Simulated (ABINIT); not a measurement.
# Quasiparticle gap of Ba2SrWO6 (R-3) in ABINIT, part 2 of 2

Aim: the G0W0 gap of Ba2SrWO6 (R-3) on PBEsol, step by step.

ABINIT 10.8.3; PBEsol and many-body steps on it, plane waves. Known limits of the many-body steps: not at the basis limit; no spin-orbit coupling; coarse k mesh.

So far. Step 2 (Ground state): The gap is direct, at (0.500, 0.500, 0.000). Step 3 (Empty states on the mesh, 2×2×2 mesh, 212 bands): On this mesh the gap is 2.840 eV.

## Step 4: Screening, 2×2×2 mesh, 194 bands, screening to 130.6 eV

The RPA dielectric matrix is built and inverted for each q.

This step: RPA screening on PBEsol, plane waves, norm-conserving pseudopotentials.

run.abi

```
acell 3*1.0 Angstrom
rprim 
  3.108866162398 1.794904715713 4.968253647208
  -3.108866162398 1.794904715713 4.968253647208
  0.000000000000 -3.589809431492 4.968253647184
ntypat 4
znucl 56 38 74 8
natom 10
typat 1 1 2 3 4 4 4 4 4 4
xred 
  0.746828000000 0.746828000000 0.746828000000
  0.253172000000 0.253172000000 0.253172000000
  0.000000000000 0.000000000000 0.000000000000
  0.500000000000 0.500000000000 0.500000000000
  0.782256000000 0.285898000000 0.660721000000
  0.714102000000 0.339279000000 0.217744000000
  0.285898000000 0.660721000000 0.782256000000
  0.660721000000 0.782256000000 0.285898000000
  0.339279000000 0.217744000000 0.714102000000
  0.217744000000 0.714102000000 0.339279000000
pp_dirpath "pseudos"
pseudos "Ba.upf, Sr.upf, W.upf, O.upf"
ecut 36
ngkpt 2 2 2
nshiftk 1
shiftk 0 0 0
kptopt 1
chksymbreak 0
istwfk *1
occopt 1
irdwfk 1
optdriver 3
nband 194
ecuteps 4.8
inclvkb 2
awtr 1
symchi 1
indata_prefix "in"
outdata_prefix "out"
tmpdata_prefix "tmp"
```

Started as:

```sh
> OMP_NUM_THREADS=1 mpirun -n 8 abinit run.abi > log
```

Numbers of over 12 decimals in the logs are rounded to 6 here.

What it wrote:

```text
.Version 10.8.3 of ABINIT. v10.8.2 released Aug 2026.

 Symmetries : space group R-3 (#148); Bravais hR (rhombohedral)
[... echo of the input left out ...]
== DATASET  1 ==================================================================
-   mpi_nproc: 8, omp_nthreads: 1 (-1 if OMP is not activated)

--- !DatasetInfo
iteration_state: {dtset: 1, }
dimensions: {natom: 10, nkpt: 4, mband: 194, nsppol: 1, nspinor: 1, nspden: 1, mpw: 11612, }
cutoff_energies: {ecut:  36.0, pawecutdg:  -1.0, }
electrons: {nelect:   8.00000000E+01, charge:   0.00000000E+00, occopt:   1.00000000E+00, tsmear:   1.00000000E-02, }

 SCREENING: Calculation of the susceptibility and dielectric matrices

 Based on a program developped by R.W. Godby, V. Olevano, G. Onida, and L. Reining.
 Incorporated in ABINIT by V. Olevano, G.-M. Rignanese, and M. Torrent.
.Using double precision arithmetic ; gwpc =  8

[... cell and pseudopotentials left out ...]
--------------------------------------------------------------------------------

 ==== K-mesh for the wavefunctions ====
 Number of points in the irreducible wedge :     4
[... list of points left out ...]
 Together with  6 symmetry operations and time-reversal symmetry
 yields     8 points in the full Brillouin Zone.

 ==== Q-mesh for the screening function ====
 Number of points in the irreducible wedge :     4
[... list of points left out ...]
 Together with  6 symmetry operations and time-reversal symmetry
 yields     8 points in the full Brillouin Zone.

 setmesh: FFT mesh size selected  =    45x   45x   45
          total number of points  =        91125

 vcoul_init : cutoff-mode = AUXILIARY_FUNCTION
 q-points for optical limit:   1
     1)      0.000010    0.000020    0.000030

- screening: taking advantage of time-reversal symmetry
- Maximum band index for partially occupied states nbvw = 40
- Remaining bands to be divided among processors   nbcw = 154
- Number of bands treated by each node ~19

 Number of electrons calculated from density =   80.0000; Expected =   80.0000
 average of density, n =  0.071268
 r_s =    1.4963
 omega_plasma =   25.7515 [eV]

 calculating chi0 at frequencies [eV] :
  1    0.000000E+00    0.000000E+00
  2    0.000000E+00    2.575153E+01

--------------------------------------------------------------------------------
  q-point number  1        q = ( 0.000000, 0.000000, 0.000000) [r.l.u.]
--------------------------------------------------------------------------------
[... chi0 elements left out ...]
 For q-point:  0.000010 0.000020 0.000030
  dielectric constant =   4.5335
  dielectric constant without local fields =   5.4024

  Average fulfillment of the sum rule on Im[epsilon] for q-point    1 :     62.76  [%]
[... wings left out ...]
  q-point number  2        q = ( 0.500000, 0.000000, 0.000000) [r.l.u.]
--------------------------------------------------------------------------------
[... chi0 elements left out ...]
  Average fulfillment of the sum rule on Im[epsilon] for q-point    2 :     68.73  [%]

 [... 2 further q-points ...]
```

Wall time 3.2 min (8 MPI ranks of Arm Neoverse V2, shared host); peak memory 5.4 GiB.

Numbers from this step:

```yaml
eps_infinity_with_local_fields_on_this_mesh_along_the_program_s_q_direction: 4.534
the_same_without_local_fields: 5.402
plasma_frequency: 25.75 eV
plane_waves_in_the_screening_matrix: 543
```

Local fields lower ε∞ by 16 %. On a Γ-centred mesh this coarse the value itself is usually too large, while a short band sum pulls it down.

## Step 5: Self-energy, 2×2×2 mesh, 194 bands, screening to 130.6 eV

The self-energy is evaluated for the states that the input lists, and the levels follow from it, in one-shot runs by the linearised quasiparticle equation.

This step: G0W0 on PBEsol, plane waves, norm-conserving pseudopotentials.

run.abi, as its differences from that of step 4:

```diff
@@ -31,8 +31,17 @@
 irdwfk 1
-optdriver 3
+optdriver 4
 nband 194
+gwcalctyp 0
+ecutsigx 36
+symsigma 1
+nkptgw 2
+kptgw 
+  0.5000000000 0.5000000000 0.0000000000
+  0.0000000000 0.0000000000 0.0000000000
+bdgw 
+  39 42
+  38 43
 ecuteps 4.8
-inclvkb 2
-awtr 1
-symchi 1
+irdscr 1
+ppmodel 1
 indata_prefix "in"
```

What it wrote:

```text
.Version 10.8.3 of ABINIT. v10.8.2 released Aug 2026.

 Symmetries : space group R-3 (#148); Bravais hR (rhombohedral)
[... echo of the input left out ...]
== DATASET  1 ==================================================================
-   mpi_nproc: 8, omp_nthreads: 1 (-1 if OMP is not activated)

--- !DatasetInfo
iteration_state: {dtset: 1, }
dimensions: {natom: 10, nkpt: 4, mband: 194, nsppol: 1, nspinor: 1, nspden: 1, mpw: 11612, }
cutoff_energies: {ecut:  36.0, pawecutdg:  -1.0, }
electrons: {nelect:   8.00000000E+01, charge:   0.00000000E+00, occopt:   1.00000000E+00, tsmear:   1.00000000E-02, }

 SIGMA: Calculation of the GW corrections

 Based on a program developped by R.W. Godby, V. Olevano, G. Onida, and L. Reining.
 Incorporated in ABINIT by V. Olevano, G.-M. Rignanese, and M. Torrent.
.Using double precision arithmetic ; gwpc =  8

[... cell and pseudopotentials left out ...]
--------------------------------------------------------------------------------

 ==== K-mesh for the wavefunctions ====
 Number of points in the irreducible wedge :     4
[... list of points left out ...]
 Together with  6 symmetry operations and time-reversal symmetry
 yields     8 points in the full Brillouin Zone.

 ==== Q-mesh for screening function ====
 Number of points in the irreducible wedge :     4
[... list of points left out ...]
 Together with  6 symmetry operations and time-reversal symmetry
 yields     8 points in the full Brillouin Zone.

 vcoul_init : cutoff-mode = AUXILIARY_FUNCTION
 q-points for optical limit:   1
     1)      0.000010    0.000020    0.000030
 setmesh: FFT mesh size selected  =    64x   64x   64
          total number of points  =       262144

 Number of electrons calculated from density =   80.0000; Expected =   80.0000
 average of density, n =  0.071268
 r_s =    1.4963
 omega_plasma =   25.7515 [eV]

 === KS Band Gaps ===
  >>>> For spin  1
   Minimum direct gap =   2.8401 [eV], located at k-point      :   0.5000  0.5000  0.0000
   Fundamental gap    =   2.8401 [eV], Top of valence bands at :   0.5000  0.5000  0.0000
                                       Bottom of conduction at :   0.5000  0.5000  0.0000
 SIGMA fundamental parameters:
 PLASMON POLE MODEL  1
 number of plane-waves for SigmaX                11581
 number of plane-waves for SigmaC and W            543
 number of plane-waves for wavefunctions         11581
 number of bands                                   194
 number of independent spin polarizations            1
 number of spinorial components                      1
 number of k-points in IBZ                           4
 number of q-points in IBZ                           4
 number of symmetry operations                       6
 number of k-points in BZ                            8
 number of q-points in BZ                            8
 number of frequencies for dSigma/dE                 9
 frequency step for dSigma/dE [eV]                0.25
 number of omega for Sigma on real axis              0
 max omega for Sigma on real axis  [eV]           0.00
 zcut for avoiding poles [eV]                     0.10

 EPSILON^-1 parameters (SCR file):
 dimension of the eps^-1 matrix on file            543
 dimension of the eps^-1 matrix used               543
 number of plane-waves for wavefunctions         11581
 number of bands                                   194
 number of q-points in IBZ                           4
 number of frequencies                               2
 number of real frequencies                          1
 number of imag frequencies                          1

 matrix elements of self-energy operator (all in [eV])

 Perturbative Calculation

--- !SelfEnergy_ee
iteration_state: {dtset: 1, }
kpoint     : [   0.500,    0.500,    0.000, ]
spin       : 1
KS_gap     :    2.840
QP_gap     :    4.512
Delta_QP_KS:    1.672
data: !SigmaeeData |
     Band     E0 <VxcDFT>   SigX SigC(E0)      Z dSigC/dE  Sig(E)    E-E0       E
       39   4.911 -19.480 -24.188   4.663   0.779  -0.284 -19.515  -0.034   4.877
       40   5.291 -19.062 -23.685   4.665   0.771  -0.298 -19.030   0.032   5.323
       41   8.131 -15.245  -9.765  -3.407   0.822  -0.217 -13.542   1.704   9.835
       42   9.023 -17.856 -12.278  -3.152   0.802  -0.247 -15.911   1.945  10.969

--- !SelfEnergy_ee
iteration_state: {dtset: 1, }
kpoint     : [   0.000,    0.000,    0.000, ]
spin       : 1
KS_gap     :    3.329
QP_gap     :    5.050
Delta_QP_KS:    1.721
data: !SigmaeeData |
     Band     E0 <VxcDFT>   SigX SigC(E0)      Z dSigC/dE  Sig(E)    E-E0       E
       38   5.089 -18.559 -23.170   4.601   0.772  -0.296 -18.566  -0.008   5.081
       39   5.089 -18.559 -23.170   4.601   0.772  -0.296 -18.566  -0.008   5.081
       40   5.121 -18.869 -23.578   4.726   0.770  -0.299 -18.856   0.013   5.134
       41   8.449 -16.074 -10.878  -3.067   0.814  -0.228 -14.340   1.734  10.184
       42   8.495 -16.216 -10.905  -3.135   0.815  -0.228 -14.444   1.772  10.267
       43   8.495 -16.216 -10.905  -3.135   0.815  -0.228 -14.444   1.772  10.267

== END DATASET(S) ==============================================================
================================================================================

 -outvars: echo values of variables after computation  --------
           etotal      0.0000000000E+00
            nband         194
             nkpt           4
          spgroup         148
 [... the other variables as echoed above ...]

 Calculation completed.
```

Wall time 32 s (8 MPI ranks); peak memory 2.8 GiB.

This step gave:

| Quantity | Value |
| --- | --- |
| G0W0 gap on the points computed | 4.512 eV |
| starting gap on the mesh | 2.840 eV |
| k of the valence top | 0.5, 0.5, 0 |
| k of the conduction bottom | 0.5, 0.5, 0 |
| Z at the valence top | 0.771 |
| Z at the conduction bottom | 0.822 |
| least direct G0W0 gap on the computed points | 4.512 eV |

The gap on the mesh goes from 2.84 eV to 4.51 eV, a correction of +1.67 eV.

Limits: finite bands, cutoff and mesh; no spin-orbit coupling; coarse k mesh. v1 is the top filled band, c1 the lowest empty one. Levels before and after the correction, in eV, zero at the valence-band top of each column:

```
           conduction bottom  valence top
Kohn-Sham               2.84         0.00
     G0W0               4.51         0.00
```

```
                    level  energy (eV)
Kohn-Sham  (0.5 0.5 0) v2       -0.380
Kohn-Sham  (0.5 0.5 0) v1        0.000
Kohn-Sham  (0.5 0.5 0) c1        2.840
Kohn-Sham  (0.5 0.5 0) c2        3.732
     G0W0  (0.5 0.5 0) v2       -0.446
     G0W0  (0.5 0.5 0) v1        0.000
     G0W0  (0.5 0.5 0) c1        4.512
     G0W0  (0.5 0.5 0) c2        5.646
```

## Step 6: Where the time went

Times are wall times on 8 MPI ranks of Arm Neoverse V2, shared host, good to a factor of about two.

```
                    step     time  share  memory (GiB)
            ground state  1.9 min   18 %           1.1
empty states on the mesh  4.7 min   46 %          0.82
               screening  3.2 min   31 %           5.4
             self-energy     32 s    5 %           2.8
```

## Step 7: Outcome

```json
{
 "PBEsol gap": "2.84 eV, direct",
 "G0W0 gap on the mesh": "4.51 eV",
 "GW settings": "2×2×2 mesh, 194 bands, screening to 130.6 eV, Godby-Needs plasmon pole",
 "known limits": "not at the basis limit; no spin-orbit coupling; coarse k mesh"
}
```

**Reading.** G0W0 moves the gap on the mesh from 2.84 eV to 4.51 eV (+1.67 eV), with Z of 0.77 and 0.82 at the edges. Local fields lower the RPA ε∞ on this mesh from 5.40 to 4.53; a Γ-centred mesh this coarse tends to raise both, most where the direct gap is narrow, while a short band sum lowers them. Only 2 of the mesh's irreducible points were corrected, so a valley elsewhere could overtake. Bands and cutoff are finite, so the gap is not at the basis limit. The miss can reach some tenths of an eV and take either sign; the mesh is an error of its own. In the G0W0 run levels were corrected at 2 k points alone, so a gap called «on the mesh» is the least over those, and an edge elsewhere would be missed. The 2×2×2 mesh is coarse for this cell, which bears on the long-range parts of exchange and screening. The many-body steps are scalar-relativistic: spin-orbit coupling is not in them.

[Paths, hosts, dates, memory and timing lines, banners, echoed tables and standing remarks are left out of the program output.]

[Logs are printed without paths, hosts, clocks, repeated set-up lines and the standing remarks that a program may print on its own settings, such as how far it seeks lower states.]

[Runs of the session that timed out or met a known fault of the program may be left out.]

[Hosts, paths, dates, database ids (printed as entryN), source tags and the programs' standing remarks are cut or masked in the printed files.]

[G0W0 gaps are taken among the corrected bands and points alone; a level outside them can change the order at an edge.]

[Where the unnamed code stands beside ABINIT at settings called matched, ABINIT's density can come from a denser mesh and the files from another edition; pairs whose starting gaps differed by over 0.03 eV were left out, so agreement reads better than it is.]
